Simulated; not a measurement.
**MoS2 (layers cut from the bulk crystal): band gap by G0W0 on PBEsol**

Aim: the quasiparticle gap of MoS2 (layers cut from the bulk crystal), starting from PBEsol.

Method: PBEsol, then G0W0 on it, plane waves, PAW.

### Step 1. The starting structure

The cell holds 6 atoms: 4 S and 2 Mo. Cell: a = 3.160 Å, b = 3.160 Å, c = 45.700 Å, α = 90.0°, β = 90.0°, γ = 120.0°. It derives from MoS2. Regions: layer 1, 3 atoms (2 S and 1 Mo); layer 2, 3 atoms (2 S and 1 Mo). Vacuum lies along c.

The start is a generated structure, not a measured one. At the settings of the band run the largest force is still 0.10 eV/Å. The default PAW set here is soft_2. Its files were made with PBE. The Coulomb interaction is cut off across the vacuum.

### Step 2. Relaxation

Gaps follow bond lengths, so the structure is brought to rest first.

This step: DFT, PBEsol-D3(BJ), plane waves, PAW.

File input.yaml:

```yaml
crystal:
  lattice:
    - [3.1599999999, 0.0, 0.0]
    - [-1.58, 2.7366402759, 0.0]
    - [0.0, 0.0, 45.7]
  atoms:
    - { symbol: S, position: [0.75000033, 0.24999967, 0.3990027351] }
    - { symbol: Mo, position: [0.08333367, 0.91666633, 0.4326460645] }
    - { symbol: S, position: [0.75000033, 0.24999967, 0.4664239645] }
    - { symbol: S, position: [0.08333367, 0.91666633, 0.5335760355] }
    - { symbol: Mo, position: [0.416667, 0.583333, 0.5672193649] }
    - { symbol: S, position: [0.08333367, 0.91666633, 0.6009972649] }
  periodic: [true, true, false]
kpoints:
  mp_grid: { grid: [9, 9, 1] }
hamiltonian:
  xc: pbesol
  dispersion: d3bj
scf:
  occupations: { method: fermi_dirac, width: 0.02 }
relax:
  f_tol: 0.01
  max_steps: 100
  cell: {}
output:
  write_density: true
  write_potential: true
  elf: true
  volumetric_format: npy
```

The run is started by

```sh
dft run input.yaml --threads 3 --pin off --max-ram 92160MiB --backend cuda --events-out ev --progress --plain --runs-dir out --devices 1 --max-vram 13GiB
```

Numbers of over 12 decimals in the logs are rounded to 6 here.

The log of the run:

```text
GPUs: using 1 of 1 available (devices: 1).
Engine: dft, x86_64-unknown-linux-gnu
Pseudopotentials: kind: paw
Pseudopotential: S, paw, valence charge 6, recommended cutoff 420 eV (normal), S.paw
Pseudopotential: Mo, paw, valence charge 14, recommended cutoff 420 eV (normal), Mo.paw
Functional definition: PBEsol
  exchange = pbesol_x
  correlation = pbesol_c
device memory: the entry about to start is reckoned to put 2.7 GiB on a device that reports 37.7 GiB free (of which the cap on the GPU budget leaves the run 13.0 GiB)
GPU FFT provider: cuFFT
GPU libraries: cuBLAS 13.8.2, cuFFT 12.4.0, cuSOLVER 12.3.4
Crystal: 6 atoms, lattice volume = 395.204 Å³
Basis set: ecut = 420 eV, 7629 PW (Γ), exchange–correlation on 48×48×640 points (8 copies of the dense FFT grid, shifted against one another)
Bands: 32, of which v1, the nominal top of the filled ones, is band 26 counted from 1 (25 counted from 0)
Symmetry: 6 space group operations
Space group: P3m1 (ITA 156), of the structure as read, at distance tolerance 7.3e-5 Å
k-points: 12 of 81 (time reversal used)
Non-local potential: S, projectors of the file, l = 0: 2, l = 1: 2, l = 2: 2
Non-local potential: Mo, projectors of the file, l = 0: 3, l = 1: 2, l = 2: 2, l = 3: 1
PAW form: soft (Blöchl's): semilocal exchange-correlation on the pseudo side does not see the compensation charge
PAW frozen core: S, regenerated for the run's functional, and the local potential with it (the file was generated under x = pbe(κ = 0.804, μ = 0.219515), c = pbe(β = 0.066725))
PAW frozen core: Mo, regenerated for the run's functional, and the local potential with it (the file was generated under x = pbe(κ = 0.804, μ = 0.219515), c = pbe(β = 0.066725))
PAW one-centre angular grid: S, 110 points (default); XC on 64 Gauss nodes
PAW one-centre angular grid: Mo, 590 points (default); XC on 64 Gauss nodes
Initial density: superposition of atomic densities (neutral atoms: chi_scale 0, normalization atom), corrected by the library's trained network
Initial wavefunctions: pseudopotential atomic-orbital guess
GPU buffer pool allocated for 184320 grid points (all kernels)
GPU transforms: local potential and band sums: pruned to the plane-wave sphere, on 24×24×320
Functional: x = pbesol(κ = 0.804, μ = 0.123457), c = pbesol(β = 0.046)
SCF iter   1: F=—  HF=-13342.116377 eV  |F-HF|=—  |Δ(HF+E_count)|=         —  Δρ=3.76e-3  dr2=9.88e-2  ethr=1.77e-3  ⟨swp⟩=16.5  Hψ=3155  notcnv=0
preconditioner: auto → Resta (q_TF=auto, 1.946 Å⁻¹)  ε∞=3.1  [insulator: Δε(μ)=1.073 eV  Ē_g=7.818 eV  σ=0.020 eV  W_gap=1.00  n_scr=28 (ndim 8)  ℏωp=11.2 eV  f_vac=0.717  D(μ)=0.00/eV (n_scr^D=0)  ε∞_Penn≈3.1  vacuum switching on, ρ_ref=4.4e-3 e/Å³]
SCF iter   2: F=—  HF=-13342.123722 eV  |F-HF|=—  |Δ(HF+E_count)|=   7.35e-3  Δρ=2.58e-3  dr2=8.65e-2  ethr=1.90e-4  ⟨swp⟩=4.8  Hψ=1029  notcnv=0
SCF iter   3: F=—  HF=-13342.115472 eV  |F-HF|=—  |Δ(HF+E_count)|=   8.25e-3  Δρ=1.44e-3  dr2=3.56e-3  ethr=1.66e-4  ⟨swp⟩=2.8  Hψ=613  notcnv=0
SCF iter   4: F=—  HF=-13342.119448 eV  |F-HF|=—  |Δ(HF+E_count)|=   3.98e-3  Δρ=7.92e-4  dr2=5.80e-3  ethr=6.86e-6  ⟨swp⟩=3.5  Hψ=994  notcnv=0
SCF iter   5: F=—  HF=-13342.118767 eV  |F-HF|=—  |Δ(HF+E_count)|=   6.81e-4  Δρ=2.56e-4  dr2=5.39e-4  ethr=6.86e-6  ⟨swp⟩=2.8  Hψ=657  notcnv=0
SCF iter   6: F=—  HF=-13342.118754 eV  |F-HF|=—  |Δ(HF+E_count)|=   1.39e-5  Δρ=1.33e-4  dr2=1.48e-4  ethr=1.04e-6  ⟨swp⟩=3.1  Hψ=861  notcnv=0
SCF iter   7: F=—  HF=-13342.118737 eV  |F-HF|=—  |Δ(HF+E_count)|=   1.62e-5  Δρ=7.35e-5  dr2=4.68e-5  ethr=2.85e-7  ⟨swp⟩=2.1  Hψ=566  notcnv=0
SCF iter   8: F=—  HF=-13342.118766 eV  |F-HF|=—  |Δ(HF+E_count)|=   2.90e-5  Δρ=1.28e-5  dr2=4.48e-6  ethr=9.00e-8  ⟨swp⟩=3.3  Hψ=783  notcnv=0
SCF iter   9: F=—  HF=-13342.118766 eV  |F-HF|=—  |Δ(HF+E_count)|=   2.79e-7  Δρ=1.27e-5  dr2=1.35e-6  ethr=8.61e-9  ⟨swp⟩=2.9  Hψ=662  notcnv=0
SCF iter  10: F=—  HF=-13342.118766 eV  |F-HF|=—  |Δ(HF+E_count)|=   2.12e-7  Δρ=4.04e-6  dr2=1.94e-7  ethr=2.59e-9  ⟨swp⟩=3.1  Hψ=798  notcnv=0
SCF iter  11: F=-13342.118766 eV  HF=-13342.118766 eV  |F-HF|=8.31e-8  |Δ(HF+E_count)|=   1.11e-8  Δρ=3.11e-6  dr2=9.25e-8  ethr=1.92e-10  ⟨swp⟩=15.3  Hψ=3973  notcnv=0
SCF 1 converged in 11 iterations: F = -13342.118766 eV  dr2 = 9.25e-8
  greatest PAW one-centre occupation: 0.999 electrons in one spin orbital (limit 2), on the Mo atom at site 1 (counted from 0), in its partial waves of l = 0
relax step   1: F+E_penalty+E_count = -13342.11876576 eV  Δ(F+E_penalty+E_count) = +0.000e0 eV  max|allowed force component| = 2.951e-1 eV/Å  Δτ_max = 0.0000 Å  P = -4.485 N/m  Ω = 395.204 Å³  fix = [c, alpha, beta]  reactions: c -0.000 N/m  (11 SCF iters, dr2 threshold 1.00e-7 eV, accepted)
[...]
relax step   2: F+E_penalty+E_count = -13342.16110164 eV  Δ(F+E_penalty+E_count) = -4.234e-2 eV  max|allowed force component| = 4.285e-1 eV/Å  Δτ_max = 0.1933 Å  P = +2.308 N/m  Ω = 376.061 Å³  energy of the carried Pulay correction = +4.263e-4 eV  fix = [c, alpha, beta]  reactions: c +0.000 N/m  (10 SCF iters, dr2 threshold 6.00e-7 eV, accepted)
[...]
relax step   3: F+E_penalty+E_count = -13342.19841570 eV  Δ(F+E_penalty+E_count) = -3.731e-2 eV  max|allowed force component| = 2.561e-2 eV/Å  Δτ_max = 0.0450 Å  P = -0.166 N/m  Ω = 384.313 Å³  energy of the carried Pulay correction = +2.399e-4 eV  fix = [c, alpha, beta]  reactions: c -0.000 N/m  (9 SCF iters, dr2 threshold 6.00e-7 eV, accepted)
[...]
relax step   4: F+E_penalty+E_count = -13342.19873887 eV  Δ(F+E_penalty+E_count) = -3.232e-4 eV  max|allowed force component| = 1.278e-2 eV/Å  Δτ_max = 0.0283 Å  P = -0.002 N/m  Ω = 384.353 Å³  energy of the carried Pulay correction = +2.391e-4 eV  fix = [c, alpha, beta]  reactions: c -0.000 N/m  (10 SCF iters, dr2 threshold 4.10e-8 eV, accepted)
[...]
relax step   5: F+E_penalty+E_count = -13342.19888579 eV  Δ(F+E_penalty+E_count) = -1.469e-4 eV  max|allowed force component| = 4.330e-3 eV/Å  Δτ_max = 0.0098 Å  P = +0.020 N/m  Ω = 384.259 Å³  energy of the carried Pulay correction = +2.412e-4 eV  fix = [c, alpha, beta]  reactions: c +0.000 N/m  (10 SCF iters, dr2 threshold 1.02e-8 eV, accepted)
[...]
relax step   6: F+E_penalty+E_count = -13342.19865280 eV  Δ(F+E_penalty+E_count) = +2.330e-4 eV  max|allowed force component| = 4.380e-3 eV/Å  Δτ_max = 0.0000 Å  P = +0.020 N/m  Ω = 384.259 Å³  fix = [c, alpha, beta]  reactions: c +0.000 N/m  stress off target by 2.00e-2 N/m on what of the cell is left free  SCF on the basis re-selected at this cell (its energy is not comparable with the rows above)  (8 SCF iters)
basis re-selected at this cell: Δ(F+E_penalty+E_count) = +2.330e-4 eV, ΔP = -0.000 N/m vs the last step (what re-selecting the basis moved, of the pressure what is left beyond the Pulay correction that the steps carried, after the strain that the cell walked since its last selection, with what the two solves' SCF thresholds leave and, on support functions, any second-order correction that the steps lacked; it is no m [...]
SCF converged after 8 iterations
Free energy (F): -13342.198653 eV
Harris-Foulkes:  -13342.198653 eV  (|F-HF|=1.89e-10)
Internal energy: -13342.198653 eV  (E = F + TS)
E sigma→0 (E₀):  -13342.198653 eV
Fermi energy:    -4.712897 eV
--- Per-component energies (eV) ---
  E_band       = -1154.578891
  E_kinetic    = 1316.570455
  E_local      = -230719.880048  (includes V_loc(G=0)·N_el)
  E_nonlocal   = 403.139441
  E_hartree    = 114483.255087
  E_xc         = -752.920615
  E_vxc        = -811.201657  (∫ρ·V_xc dr)
  E_paw        = -8624.024030  (= ΣΔE_a)
  E_vpaw       = -309.717179  (= ΣTr[D̂ρ^β])
  E_aug_tail   = 0.000065  (compensation charges beyond the density's cutoff)
  E_ewald      = 110552.935860
  E_disp       = -1.941264  (pairwise vdW)
  E_core_change = 0.666396  (= ΣΔE_core)
  E_smearing   = -0.000000  (= −TS)
  E_closure    = -0.000000  (closes the sum)
  Σ components = -13342.198653   (vs F -13342.198653, Δ=0.00e0)
--- Forces (eV/Å), atoms counted from 1 ---
  atom   1  S      0.00000000     0.00000000    -0.00299332
  atom   2  Mo    -0.00000000     0.00000000     0.00081830
  atom   3  S     -0.00000000     0.00000000     0.00213794
  atom   4  S      0.00000000    -0.00000000    -0.00437991
  atom   5  Mo    -0.00000000    -0.00000000     0.00376807
  atom   6  S      0.00000000     0.00000000     0.00064909
  max |Σ_I F_I| component: 1.69e-7 eV/Å
--- 2D stress c σ (N/m, compression-positive) ---
        0.019974      -0.000000       0.000000
       -0.000000       0.019974       0.000000
        0.000000       0.000000       0.000000
  P = ½ c Tr σ = 0.0200 N/m
--- Band table (eV; the first three rows and the last of 12) ---
  k-point 0: bands = [... 22 lower, -7.3258, -7.1940, -6.3161, -5.2193, -3.1083, -3.1083, -2.9708, -2.9708, ... 2 higher]
  k-point 1: bands = [... 22 lower, -7.2448, -6.7743, -6.3383, -5.5757, -3.2865, -3.2612, -3.1606, -3.1112, ... 2 higher]
  k-point 2: bands = [... 22 lower, -7.4616, -6.9575, -6.6865, -6.4544, -3.9054, -3.5047, -3.4570, -3.2543, ... 2 higher]
  k-point 11: bands = [... 22 lower, -8.2939, -8.0266, -6.0087, -5.8765, -4.1066, -4.0040, -3.0630, -3.0041, ... 2 higher]
--- Relaxed structure (5 steps of the walk, 5 accepted, 1 SCFs on fresh bases) ---
  F+E_penalty+E_count = -13342.19865280 eV   max|allowed force component| = 4.380e-3 eV/Å   (the final SCF, on the basis selected at the relaxed cell)
  cell:  # Å, volume = 384.2587 Å³
    - [3.115935, 2.8464942959909187e-11, 0]
    - [-1.557968, 2.698479, 0]
    - [0, 0, 45.7]
  atoms:
    - { symbol: S, position: [0.750000, 0.25, 0.402226] }
    - { symbol: Mo, position: [0.083333, 0.916667, 0.436417] }
    - { symbol: S, position: [0.750000, 0.25, 0.470591] }
    - { symbol: S, position: [0.083333, 0.916667, 0.529386] }
    - { symbol: Mo, position: [0.416667, 0.583333, 0.563508] }
    - { symbol: S, position: [0.083333, 0.916667, 0.597737] }
```

Elapsed: 21 s, on 1 × NVIDIA H100 80GB HBM3 (shared by 6 runs) with 3 threads of AMD EPYC 7R13 (Zen 3), shared host; peak memory 1 GiB.

Step by step:

```tsv
step	energy less that of the first step (eV)	largest force component (eV/Å)	volume (Å³)
1	0.0000	0.2951	395.20
2	-0.0423	0.4285	376.06
3	-0.0796	0.0256	384.31
4	-0.0800	0.0128	384.35
5	-0.0801	0.0043	384.26
6*	-0.0799	0.0044	384.26
```

Relaxation steps marked * repeat the geometry before them on a plane-wave basis chosen anew for their cell, so energy and pressure can jump there.

Forces are held to the 6 operations that the run works with; a distortion that breaks them can't arise in this run.

```tsv
cell as run	before	after	change
a (Å)	3.160	3.116	-1.4 %
b (Å)	3.160	3.116	-1.4 %
```

The atoms that moved most (Å, along periodic axes as changes of fractional coordinates times the final cell, across vacuum about the mean position):

```tsv
atom	dx	dy	dz	length
S4	0.000	0.000	-0.191	0.191
S3	0.000	0.000	0.190	0.190
Mo2	0.000	0.000	0.172	0.172
Mo5	0.000	0.000	-0.170	0.170
S6	0.000	0.000	-0.149	0.149
S1	0.000	0.000	0.147	0.147
```

Final coordinates:

```xyz
6
Lattice="3.1159 0.0000 0.0000 -1.5580 2.6985 0.0000 0.0000 0.0000 45.7000" Properties=species:S:1:pos:R:3
S     1.9475    0.6746   18.3817
Mo   -1.1685    2.4736   19.9443
S     1.9475    0.6746   21.5060
S    -1.1685    2.4736   24.1929
Mo    0.3895    1.5741   25.7523
S    -1.1685    2.4736   27.3166
```

### Step 3. Bands along the symmetry lines

Levels along a band path, at the cheap level, show where the edges lie and whether the meshes to come will hold them.

This step: DFT, PBEsol, plane waves, PAW.

The cell differs from the one that the last finished run ended in (c 45.700 → 41.100 Å).

File input.yaml:

```yaml
crystal:
  lattice:
    - [3.1159354134, 0.0, 0.0]
    - [-1.5579677067, 2.6984792245, 0.0]
    - [0.0, 0.0, 41.1]
  atoms:
    - { symbol: S, position: [0.75, 0.25, 0.3913035807] }
    - { symbol: Mo, position: [0.0833333333, 0.9166666667, 0.4293211698] }
    - { symbol: S, position: [0.75, 0.25, 0.4673199411] }
    - { symbol: S, position: [0.0833333333, 0.9166666667, 0.5326951637] }
    - { symbol: Mo, position: [0.4166666667, 0.5833333333, 0.5706364349] }
    - { symbol: S, position: [0.0833333333, 0.9166666667, 0.6086964193] }
  periodic: [true, true, false]
kpoints:
  mp_grid: { grid: [9, 9, 1] }
  band_path:
    path:
      - [0, 0, 0]
      - [0.5, 0, 0]
      - [0.3333333333333, 0.3333333333333, 0]
      - [0, 0, 0]
    npoints: 10
hamiltonian:
  xc: pbesol
scf:
  occupations: { method: fermi_dirac, width: 0.02 }
  n_extra_bands: 6
output:
  eigenvalues: true
  forces: true
  stress: true
  write_density: true
  write_potential: true
  elf: true
  volumetric_format: npy
```

The log of the run:

```text
[...]
GPUs: using 1 of 1 available (devices: 1).
[...]
GPU FFT provider: cuFFT
GPU libraries: cuBLAS 13.8.2, cuFFT 12.4.0, cuSOLVER 12.3.4
Crystal: 6 atoms, lattice volume = 345.581 Å³
Basis set: ecut = 420 eV, 6701 PW (Γ), exchange–correlation on 48×48×576 points (8 copies of the dense FFT grid, shifted against one another)
Bands: 32, of which v1, the nominal top of the filled ones, is band 26 counted from 1 (25 counted from 0)
Symmetry: 6 space group operations
[...]
k-points: 12 of 81 (time reversal used)
[...]
GPU buffer pool allocated for 165888 grid points (all kernels)
[...]
SCF iter   1: F=—  HF=-13340.256345 eV  |F-HF|=—  |Δ(HF+E_count)|=         —  Δρ=4.00e-3  dr2=1.22e-1  ethr=1.77e-3  ⟨swp⟩=15.8  Hψ=3171  notcnv=0
[...]
SCF iter  11: F=-13340.257385 eV  HF=-13340.257385 eV  |F-HF|=3.11e-8  |Δ(HF+E_count)|=   3.69e-8  Δρ=2.00e-6  dr2=4.40e-8  ethr=1.92e-10  ⟨swp⟩=24.8  Hψ=6011  notcnv=0
SCF 1 converged in 11 iterations: F = -13340.257385 eV  dr2 = 4.40e-8
[...]
NSCF: frozen V_eff on 31 k-points
WARN: The output density's exchange-correlation potential varies sharply where the density is thin. Do not read a vacuum level from v_tot or v_xc, or from such a field of the output density. On a cell that repeats whose density bears no net charge and no dipole along the vacuum's axis use v_es (v_loc + v_h of the components); under efield.dipole_correction with no amplitude use v_es + v_field, which holds any externa [...]
SCF converged after 11 iterations
Free energy (F): -13340.257385 eV
[...]
Internal energy: -13340.257385 eV  (E = F + TS)
E sigma→0 (E₀):  -13340.257385 eV
Fermi energy:    -4.713171 eV
[...]
--- Forces (eV/Å), atoms counted from 1 ---
  atom   1  S     -0.00000000     0.00000000    -0.07991019
  atom   2  Mo     0.00000000     0.00000000    -0.09775701
  atom   3  S      0.00000000     0.00000000    -0.03317265
  atom   4  S      0.00000000     0.00000000     0.03182020
  atom   5  Mo     0.00000000     0.00000000     0.10147568
  atom   6  S      0.00000000     0.00000000     0.07758822
  max |Σ_I F_I| component: 4.43e-5 eV/Å
--- 2D stress c σ (N/m, compression-positive) ---
        3.817437       0.000000       0.000000
        0.000000       3.817437       0.000000
        0.000000       0.000000       0.000000
  P = ½ c Tr σ = 3.8174 N/m
--- Band table (eV; the first three rows and the last of 12) ---
  k-point 0: bands = [... 22 lower, -7.3261, -7.1943, -6.3164, -5.2196, -3.1086, -3.1086, -2.9711, -2.9711, ... 2 higher]
  k-point 1: bands = [... 22 lower, -7.2451, -6.7746, -6.3386, -5.5760, -3.2867, -3.2615, -3.1609, -3.1114, ... 2 higher]
  k-point 2: bands = [... 22 lower, -7.4619, -6.9578, -6.6868, -6.4547, -3.9056, -3.5050, -3.4573, -3.2546, ... 2 higher]
  k-point 11: bands = [... 22 lower, -8.2942, -8.0269, -6.0089, -5.8768, -4.1069, -4.0043, -3.0633, -3.0045, ... 2 higher]
```

Run time: 12 s. Hardware: 1 × NVIDIA H100 80GB HBM3 (shared by 6 runs) with 3 threads; peak memory 1 GiB; 11 s of CPU time.

This step gave:

```
filled bands                    : 26
gap                             : 0.9922 eV
valence top at                  : Γ
conduction bottom at            : k = (0.167, 0.167, 0.000)
least direct gap                : 1.770 eV
cell height                     : 41.10 Å
thickness between outer atoms   : 8.935 Å
ionisation potential (top face) : 5.278 eV
electron affinity (top face)    : 4.286 eV
```

The gap is indirect, with the least direct gap 0.78 eV higher.

Electronic bands along the path, in eV, zero at the top of the highest nominally filled band:

```tsv
point	band 23	band 24	band 25	band 26	band 27	band 28	band 29	band 30
Γ	-2.11	-1.97	-1.10	0.00	2.11	2.11	2.25	2.25
halfway	-2.36	-1.85	-1.62	-1.42	1.28	1.64	1.78	1.88
M	-1.70	-1.50	-1.47	-1.34	1.70	1.82	2.14	2.35
halfway	-2.77	-2.56	-1.10	-0.95	1.57	1.67	2.41	2.61
K	-3.07	-2.81	-0.79	-0.66	1.11	1.22	2.16	2.22
halfway	-1.90	-1.67	-1.59	-1.50	0.99	1.44	1.85	1.88
Γ	-2.11	-1.97	-1.10	0.00	2.11	2.11	2.25	2.25
```

ELF in the ca plane at fractional y = 0.917, with atoms of Mo and S within 0.2 Å of it. It is the smooth field of the valence electrons, not physical close to the nuclei.

Values, 5 rows by 16 columns, each cell a mean:
```
0.00 0.00 0.00 0.00 0.00 0.03 0.23 0.43 0.45 0.44 0.43 0.17 0.73 0.75 0.33 0.54
0.00 0.00 0.00 0.00 0.01 0.14 0.62 0.73 0.36 0.37 0.73 0.41 0.21 0.37 0.27 0.25
0.00 0.00 0.00 0.00 0.00 0.12 0.58 0.71 0.34 0.35 0.72 0.38 0.28 0.45 0.27 0.29
0.00 0.00 0.00 0.00 0.00 0.02 0.17 0.36 0.49 0.48 0.35 0.15 0.77 0.70 0.35 0.57
0.00 0.00 0.00 0.00 0.00 0.00 0.04 0.18 0.58 0.58 0.17 0.15 0.83 0.31 0.41 0.57
```
Columns run along c (16.0 Å, from fractional 0.22 to 0.60 of the cell), rows up along a (3.1 Å). Atoms in or near the plane, at fractional coordinates: Mo at (0.43, 0.08), S at (0.53, 0.08).

Valence density in the ca plane at fractional y = 0.917, with atoms of Mo and S within 0.2 Å of it. It is the smooth field of the valence electrons, not physical close to the nuclei.

Values in e/Å³, 5 rows by 16 columns, each cell a mean:
```
0.0 0.0 0.0 0.0 0.0 0.0 0.1 0.3 1.7 1.7 0.3 0.1 0.5 0.9 0.4 0.6
0.0 0.0 0.0 0.0 0.0 0.0 0.2 0.5 0.4 0.4 0.5 0.2 0.1 0.3 0.6 0.4
0.0 0.0 0.0 0.0 0.0 0.0 0.2 0.5 0.4 0.4 0.5 0.2 0.2 0.4 0.6 0.5
0.0 0.0 0.0 0.0 0.0 0.0 0.1 0.3 2.2 2.1 0.3 0.1 0.6 0.9 0.4 0.6
0.0 0.0 0.0 0.0 0.0 0.0 0.0 0.2 4.2 4.0 0.2 0.1 0.8 0.7 0.4 0.7
```
Columns run along c (16.0 Å, from fractional 0.22 to 0.60 of the cell), rows up along a (3.1 Å). Atoms in or near the plane, at fractional coordinates: Mo at (0.43, 0.08), S at (0.53, 0.08).

(Continued in part 2 of 2.)

[Paths, hosts, dates, memory and timing lines, banners, echoed tables and standing remarks are left out of the program output.]

[Logs are printed without paths, hosts, clocks, repeated set-up lines and the standing remarks that a program may print on its own settings, such as how far it seeks lower states.]

[Runs of the session that timed out or met a known fault of the program may be left out.]

[Cells called generated may have been cut or substituted from an entry of the Crystallography Open Database or the Materials Project.]

[Hosts, paths, dates, database ids (printed as entryN), source tags and the programs' standing remarks are cut or masked in the printed files.]
